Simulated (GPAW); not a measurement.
# Energy-loss spectra of CuI (Marshite) at finite momentum

What would EELS show for CuI (Marshite) at finite q? The cell comes from an older database entry, whose edges can differ from later determinations, mostly by under a per cent.

Main program and level: GPAW 26.7.0; DFT, LDA, plane-wave PAW (GPAW data sets), scalar-relativistic, linear-response TDDFT with the ALDA kernel, finite momentum transfer.

This is a report of a sequence of runs, with most program output left out.

The database entry behind the starting cell differs from later determinations by our own check (about 0.15 % long (mineral sample)), so it need not match the best structure at ambient conditions.

## 1. The starting structure

The structure is cubic, space group F-43m (No. 216). Conventional cell: a = 6.063 Å, b = 6.063 Å, c = 6.063 Å, α = 90.00°, β = 90.00°, γ = 90.00°. I has 4 Cu at 2.63 Å nearest. Cu has 4 I at 2.63 Å nearest. Farther neighbours and most contacts between anions are not listed.

## 2. Ground state

First the ground state: is it a metal or has it a gap?

This step: DFT, LDA, plane-wave PAW (GPAW data sets), scalar-relativistic, ground state (GPAW 26.7.0).

Input file gs.py:

```python
from ase import Atoms
from ase.dft.bandgap import bandgap
from gpaw import GPAW, PW, FermiDirac

atoms = Atoms(['I', 'Cu'],
              cell=[[0.00000000, 3.03150000, 3.03150000],
                    [3.03150000, 0.00000000, 3.03150000],
                    [3.03150000, 3.03150000, 0.00000000]],
              scaled_positions=[[0.00000000, 0.00000000, 0.00000000],
                                [0.75000000, 0.75000000, 0.75000000]],
              pbc=[True, True, True])
atoms.calc = GPAW(mode=PW(450), xc='LDA', kpts={'size': (6, 6, 6), 'gamma': True},
                  occupations=FermiDirac(0.05), maxiter=150, txt='gs.txt')
print('energy (eV)', atoms.get_potential_energy())
print('Fermi level (eV)', atoms.calc.get_fermi_level())
print('valence electrons', atoms.calc.get_number_of_electrons())
print('gap (eV)', bandgap(atoms.calc, output=None)[0])
print('direct gap (eV)', bandgap(atoms.calc, direct=True, output=None)[0])
atoms.calc.write('gs.gpw')
```

Command:

```console
OMP_NUM_THREADS=1 python gs.py
```

Run time: 4.8 s. Hardware: 1 thread of Arm Neoverse V2, shared host; peak memory 0.13 GiB.

This step gave:

| Quantity | Value |
| --- | --- |
| energy | -6.772 eV |
| Fermi energy | 4.597 eV |
| gap on the k-mesh | 0.9544 eV |
| direct gap on the mesh | 0.9544 eV |
| electrons | 18 |

There is a gap, 0.95 eV on this mesh (points off the mesh can give less).

## 3. Bands for the response

The response needs many more empty bands than the density does.

This step: DFT, LDA, plane-wave PAW (GPAW data sets), scalar-relativistic, bands at fixed density (GPAW 26.7.0).

Input file nscf.py:

```python
from ase.dft.bandgap import bandgap
from gpaw import GPAW, FermiDirac

calc = GPAW('gs.gpw').fixed_density(kpts={'size': (16, 16, 16), 'gamma': True}, nbands=43, convergence={'bands': 37},
                                    occupations=FermiDirac(0.001), txt='nscf.txt')
print('gap (eV)', bandgap(calc, output=None)[0])
print('direct gap (eV)', bandgap(calc, direct=True, output=None)[0])
print('top band over the Fermi level (eV)', min(calc.get_eigenvalues(kpt=k)[36] for k in range(len(calc.get_ibz_k_points()))) - calc.get_fermi_level())
calc.write('full.gpw', mode='all')
```

Command:

```console
OMP_NUM_THREADS=1 python nscf.py
```

Wall time 3.4 min (1 thread); peak memory 0.3 GiB.

## 4. Loss with ALDA

The adiabatic LDA kernel adds short-range exchange and correlation to the response; in crystals it binds no excitons.

This step: DFT, LDA, plane-wave PAW (GPAW data sets), scalar-relativistic, linear-response TDDFT with the ALDA kernel, finite momentum transfer (GPAW 26.7.0).

Input file eels.py:

```python
import numpy as np
from gpaw.response.df import DielectricFunction

df = DielectricFunction('full.gpw', frequencies={'type': 'nonlinear', 'domega0': 0.03, 'omega2': 8},
                        ecut=50,
                        eta=0.1,
                        nbands=37,
                        txt='df.txt')
for i, q_c in enumerate([[0.0000000000, 0.2500000000, 0.0000000000], [0.0000000000, 0.5000000000, 0.0000000000]]):
    df.get_eels_spectrum(xc='ALDA', q_c=np.array(q_c), filename=f'eels_{i}.csv')
```

Command:

```console
OMP_NUM_THREADS=1 python eels.py
```

Wall time 62 s (1 thread); peak memory 0.57 GiB.

This step gave:

```
centre of weight of the strongest loss peak in the window : 18.18 eV
```

The momentum lies along (0.58, -0.58, 0.58); shown as far as the bands summed reach, 29 eV; sum at mesh points, not converged in k. Table of loss function −Im 1/ε(q,E) by energy loss; read off at these points:

```csv
energy loss (eV),q = 0.45 Å⁻¹,q = 0.90 Å⁻¹
0.0,0,0
1.0,0.00122,8.0e-4
2.0,0.00452,0.00253
3.0,0.0267,0.00849
4.0,0.0729,0.0376
5.0,0.107,0.0820
6.0,0.0923,0.0832
7.0,0.145,0.126
8.0,0.272,0.200
9.0,0.356,0.263
10.0,0.325,0.292
11.0,0.488,0.363
12.0,0.671,0.470
13.0,0.863,0.533
14.0,1.06,0.681
15.0,1.17,0.694
15.5,1.29,0.725
16.0,1.12,0.593
17.0,1.24,0.854
18.0,1.50,1.07
18.6,1.52,1.12
19.0,1.49,1.14
20.0,1.26,1.16
20.8,1.12,1.19
21.0,1.11,1.16
22.0,1.06,1.18
23.0,0.931,1.11
24.0,0.805,0.963
25.0,0.715,0.894
26.0,0.696,0.842
27.0,0.595,0.754
28.0,0.496,0.599
29.0,0.477,0.551
```

## 5. Loss at finite momentum

At finite momentum transfer the loss function −Im 1/ε shows plasmons and single-particle transitions.

This step: DFT, LDA, plane-wave PAW (GPAW data sets), scalar-relativistic, RPA, finite momentum transfer (GPAW 26.7.0).

Input file eels.py:

```python
import numpy as np
from gpaw.response.df import DielectricFunction

df = DielectricFunction('full.gpw', frequencies={'type': 'nonlinear', 'domega0': 0.03, 'omega2': 8},
                        ecut=50,
                        eta=0.1,
                        nbands=37,
                        txt='df.txt')
for i, q_c in enumerate([[0.0000000000, 0.0625000000, 0.0000000000], [0.0000000000, 0.1875000000, 0.0000000000], [0.0000000000, 0.3125000000, 0.0000000000], [0.0000000000, 0.5000000000, 0.0000000000], [0.0000000000, 0.7500000000, 0.0000000000], [0.0000000000, 1.0000000000, 0.0000000000]]):
    df.get_eels_spectrum(xc='RPA', q_c=np.array(q_c), filename=f'eels_{i}.csv')
```

Command:

```console
OMP_NUM_THREADS=1 python eels.py
```

The job ended after 3 min (1 thread; peak memory 0.3 GiB).

The momentum lies along (0.58, -0.58, 0.58); shown as far as the bands summed reach, 29 eV; sum at mesh points, not converged in k. The loss function −Im 1/ε(q,E) by energy loss; read off at these points:

| energy loss (eV) | q = 0.11 Å⁻¹ | q = 0.34 Å⁻¹ | q = 0.56 Å⁻¹ | q = 0.90 Å⁻¹ | q = 1.35 Å⁻¹ |
| --- | --- | --- | --- | --- | --- |
| 0.0 | 0 | 0 | 0 | 0 | 0 |
| 1.0 | 0.00438 | 0.00155 | 0.00101 | 7.3e-4 | 6.4e-4 |
| 2.0 | 0.0229 | 0.0128 | 0.00333 | 0.00231 | 0.00248 |
| 3.0 | 0.0711 | 0.0403 | 0.0145 | 0.00773 | 0.0123 |
| 4.0 | 0.0676 | 0.0742 | 0.0631 | 0.0331 | 0.0449 |
| 5.0 | 0.176 | 0.132 | 0.0981 | 0.0757 | 0.0681 |
| 6.0 | 0.116 | 0.0984 | 0.0936 | 0.0746 | 0.0651 |
| 7.0 | 0.121 | 0.130 | 0.136 | 0.105 | 0.0949 |
| 8.0 | 0.280 | 0.272 | 0.233 | 0.176 | 0.156 |
| 9.0 | 0.344 | 0.352 | 0.335 | 0.231 | 0.175 |
| 10.0 | 0.315 | 0.318 | 0.301 | 0.259 | 0.207 |
| 11.0 | 0.514 | 0.483 | 0.435 | 0.323 | 0.237 |
| 12.0 | 0.786 | 0.715 | 0.595 | 0.421 | 0.225 |
| 13.0 | 0.920 | 0.882 | 0.745 | 0.473 | 0.270 |
| 14.0 | 1.17 | 1.11 | 0.966 | 0.639 | 0.326 |
| 15.0 | 1.34 | 1.25 | 1.05 | 0.661 | 0.314 |
| 16.0 | 1.47 | 1.23 | 0.926 | 0.541 | 0.290 |
| 16.1 | 1.49 | 1.23 | 0.945 | 0.566 | 0.291 |
| 17.0 | 1.37 | 1.25 | 1.11 | 0.781 | 0.391 |
| 18.0 | 1.46 | 1.44 | 1.35 | 0.991 | 0.504 |
| 18.6 | 1.61 | 1.48 | 1.35 | 1.03 | 0.557 |
| 18.7 | 1.59 | 1.49 | 1.34 | 1.03 | 0.561 |
| 19.0 | 1.52 | 1.45 | 1.38 | 1.06 | 0.559 |
| 20.0 | 1.17 | 1.18 | 1.21 | 1.07 | 0.620 |
| 21.0 | 0.988 | 1.01 | 1.04 | 1.07 | 0.688 |
| 22.0 | 0.944 | 0.976 | 1.04 | 1.08 | 0.715 |
| 23.0 | 0.794 | 0.858 | 0.924 | 1.04 | 0.784 |
| 24.0 | 0.725 | 0.776 | 0.794 | 0.923 | 0.789 |
| 25.0 | 0.694 | 0.685 | 0.737 | 0.873 | 0.813 |
| 26.0 | 0.648 | 0.662 | 0.703 | 0.820 | 0.860 |
| 27.0 | 0.576 | 0.580 | 0.624 | 0.764 | 0.884 |
| 28.0 | 0.512 | 0.500 | 0.519 | 0.612 | 0.803 |
| 29.0 | 0.486 | 0.486 | 0.507 | 0.578 | 0.733 |

## 6. Outcome

```
centre of weight of the strongest loss peak in the window (loss with ALDA, q = 0.45 per Å) : 18.2 eV
```

In words: At q = 0.45 Å⁻¹ the loss function has distinct maxima near 14.7 eV, 15.5 eV, 16.3 eV and 18.6 eV. Heights and fine structure depend on the k-mesh and the broadening typed. Spin-orbit coupling is left out although heavy atoms are present. The window ends at 29 eV, and stronger loss can lie above it. Excitons are missing, and the LDA gap sets the onset of loss too low as a rule. Besides steps told in other documents, this task had 2 runs with a known fault of program or setting; those not told in a step above aren't shown.

[Machine, clock and banner lines and Python warnings are left out of the logs.]

[Logs are printed without paths, hosts, clocks, repeated set-up lines and the standing remarks that a program may print on its own settings, such as how far it seeks lower states.]

[Hosts, paths, dates, database ids (printed as entryN), source tags and the programs' standing remarks are cut or masked in the printed files.]
